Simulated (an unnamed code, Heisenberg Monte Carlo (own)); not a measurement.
# NiF3: a mean-field model with two kinds of site, by hand

Given the couplings of NiF3, at what temperature do the two kinds of site order in mean field, and which carries the larger order?

Main program and level: unnamed code; LDA with U = 6 eV on Ni d; plane-wave spin-polarised DFT, collinear, default PAW files, exchange couplings from one run's states.

In doubt: couplings from runs with rigid moments are approximate, which bears on exchange couplings and what follows from them.

## (1) Starting point

Symmetry: R-3, No. 148, trigonal system. Conventional cell: a = 4.753 Å, b = 4.753 Å, c = 12.965 Å, α = 90.00°, β = 90.00°, γ = 120.00°. Ni has 6 F at 1.81 Å nearest. Nearest to Ni lie 6 F at 1.93 Å. F has 2 Ni at 1.81 to 1.93 Å nearest. Farther neighbours and most contacts between anions are not listed.

## (2) Given

The input, input.yaml:

```yaml
crystal:
  lattice:
    - [2.3766145019, 1.3721390224, 4.3217485407]
    - [-2.3766145019, 1.3721390224, 4.3217485407]
    - [0.0, -2.7442780448, 4.3217485407]
  atoms:
    - { symbol: Ni, position: [0.0, 0.0, 0.0], spin: 0.4 }
    - { symbol: Ni, position: [0.5, 0.5, 0.5], spin: 1.6 }
    - { symbol: F, position: [0.61914523, 0.23917121, 0.89952016] }
    - { symbol: F, position: [0.89952016, 0.61914523, 0.23917121] }
    - { symbol: F, position: [0.23917121, 0.89952016, 0.61914523] }
    - { symbol: F, position: [0.38085477, 0.76082879, 0.10047984] }
    - { symbol: F, position: [0.10047984, 0.38085477, 0.76082879] }
    - { symbol: F, position: [0.76082879, 0.10047984, 0.38085477] }
magnetization:
  spin_polarized: true
kpoints:
  mp_grid: { grid: [8, 8, 8] }
  band_path:
    path:
      - [0.0, 0.0, 0.0]
      - [0.5, 0.5, 0.5]
      - [0.7661307476, 0.2338692524, 0.5]
      - [0.5, -0.2338692524, 0.2338692524]
      - [0.5, 0.0, 0.0]
      - [0.0, 0.0, 0.0]
      - [0.3669346262, -0.3669346262, 0.0]
    npoints: 11
hamiltonian:
  xc: lda
  hubbard:
    sites: [{ species: Ni, l: d, u_eff: 6.0, starting_ns: occupation_matrices }]
    projectors: ortho-atomic
scf:
  occupations: { method: fermi_dirac, width: 0.05 }
  lower_state_search: "off"
output:
  write_bands: true
  eigenstates:
    nscf_kmesh: { grid: [8, 8, 8] }
    top_band: c58
    exchange_couplings: { magnetic: [{ species: Ni }] }
checkpoint:
  read: ground.run
```

Run with:

```
$ dft run input.yaml --threads 4 --pin off --max-ram 8192MiB --backend cpu --events-out ev --progress --plain --runs-dir out
```

Numbers of over 12 decimals in the logs are rounded to 6 here.

Log:

```text
[...]
k-point 0 ↑: bands = [... 35 lower, 2.5400, 2.5400, 2.5444, 3.1222, 3.1222, 5.1035, 5.1035, 10.9502, ... 5 higher]
  k-point 1 ↑: bands = [... 35 lower, 2.4813, 2.5895, 2.6000, 3.0815, 3.1433, 5.0189, 5.0261, 11.2140, ... 5 higher]
  k-point 2 ↑: bands = [... 35 lower, 2.4533, 2.6589, 2.6806, 3.0323, 3.2128, 4.7800, 4.8249, 11.9222, ... 5 higher]
  k-point 89 ↓: bands = [... 35 lower, 2.6696, 2.8653, 2.8653, 5.3741, 5.3741, 7.9232, 7.9232, 13.4120, ... 5 higher]
Occupation matrices written to <dir>
[key lines of the parts left out:]
SCF converged after 22 iterations
Magnetization: 2.0000 μB (40.0000 up, 38.0000 down)
Free energy (F): -16300.233943 eV
Fermi energy:    3.829710 eV
```

Wall time 9.8 min (4 threads of AMD EPYC 9R14 (Zen 4), shared host); peak memory 2.2 GiB; 39 min of CPU time.

This run about the ferromagnetic state, at constrained moments, gave the couplings below, with E = −Σ J_ij e_i·e_j over ordered pairs of unit vectors. The magnetic atoms fall into two kinds: Ni(A) (Ni1) and Ni(B) (Ni2). For one atom of each kind the table lists the shells whose term z × |J| reaches 10 % of the larger total from either end (a cut chosen so that the result stays within 4 % of the full sum); s is +1 for parallel and −1 for opposed moments in this state.

| from | to | distance (Å) | z | s | J (meV) | z s J (meV) |
| --- | --- | --- | --- | --- | --- | --- |
| Ni(A) | Ni(B) | 3.49 | 6 | +1 | 5.65 | 33.9 |
| Ni(B) | Ni(A) | 3.49 | 6 | +1 | 5.65 | 33.9 |
| Ni(B) | Ni(B) | 4.75 | 6 | +1 | -0.899 | -5.39 |

## (3) The molecular fields

Let m_A and m_B be the thermal means along each atom's own direction. Each pair counts twice, so an atom of kind a feels h_a = 2 Σ_b M_ab m_b, with M_ab the sum of z s J from a to the atoms of kind b. For classical unit spins m_a ≈ h_a/(3 k_BT) near the transition, so order sets in where k_BT = (2/3) λ, with λ the largest eigenvalue of M.

| M (meV) | to Ni(A) | to Ni(B) |
| --- | --- | --- |
| from Ni(A) | 0 | 33.90 |
| from Ni(B) | 33.90 | -5.394 |

λ = (M_AA + M_BB)/2 + √[((M_AA − M_BB)/2)² + M_AB M_BA] = -2.697 + √[(2.697)² + 1149] = 31.3 meV, so T = 2 × 31.31 / (3 × 0.08617) = 242 K. The program, with all shells, gives 239 K.

## (4) What came out

| Property | Result |
| --- | --- |
| largest eigenvalue of M | 31.3 meV |
| mean-field temperature by hand | 242 K |
| mean-field temperature of the program | 239 K |

In words: The 2 × 2 matrix gives a mean-field temperature of 242 K, 1.3 % from the program's value. The eigenvector has m_B/m_A = 0.92: just below the transition both kinds order alike. With fluctuations the other estimates are 152 K by Tyablikov, 157 K by Monte Carlo (own code), smoothed heat-capacity peak and 176 K by its susceptibility peak.

To bear in mind: On simple test lattices, Monte Carlo cells of this size put the heat-capacity peak about 5 % under the transition. In sibling runs with other settings (the kind of rotation and the Hubbard U; 6 of 6 at rigid moments) the mean-field temperature, where this order stays the lowest by its couplings, runs from 85.8 to 529 K. This exercise is set only for crystals whose listed pairs give the program's mean-field value within 4 %, so that agreement is no test of the method. Temperatures are for classical spins of fixed length. Moments collapsed or turned in other starts, so a Heisenberg model is a rough guide here. The cell is a computed entry of a database, at its computed volume; whether it is the phase that this substance takes at low temperature was not checked, so the results belong to this structure alone. The program's own search for lower states was off in the run that this rests on.

[Logs and program files are shortened in this print: banners, set-up blocks, solver, clock and traceback lines can be left out without a mark of their own.]

[Logs are printed without paths, hosts, clocks, repeated set-up lines and the standing remarks that a program may print on its own settings, such as how far it seeks lower states.]

[Hosts, paths, dates, database ids (printed as entryN), source tags and the programs' standing remarks are cut or masked in the printed files.]

[Where a cell is said to come from a database of computed structures, the database is the Materials Project.]
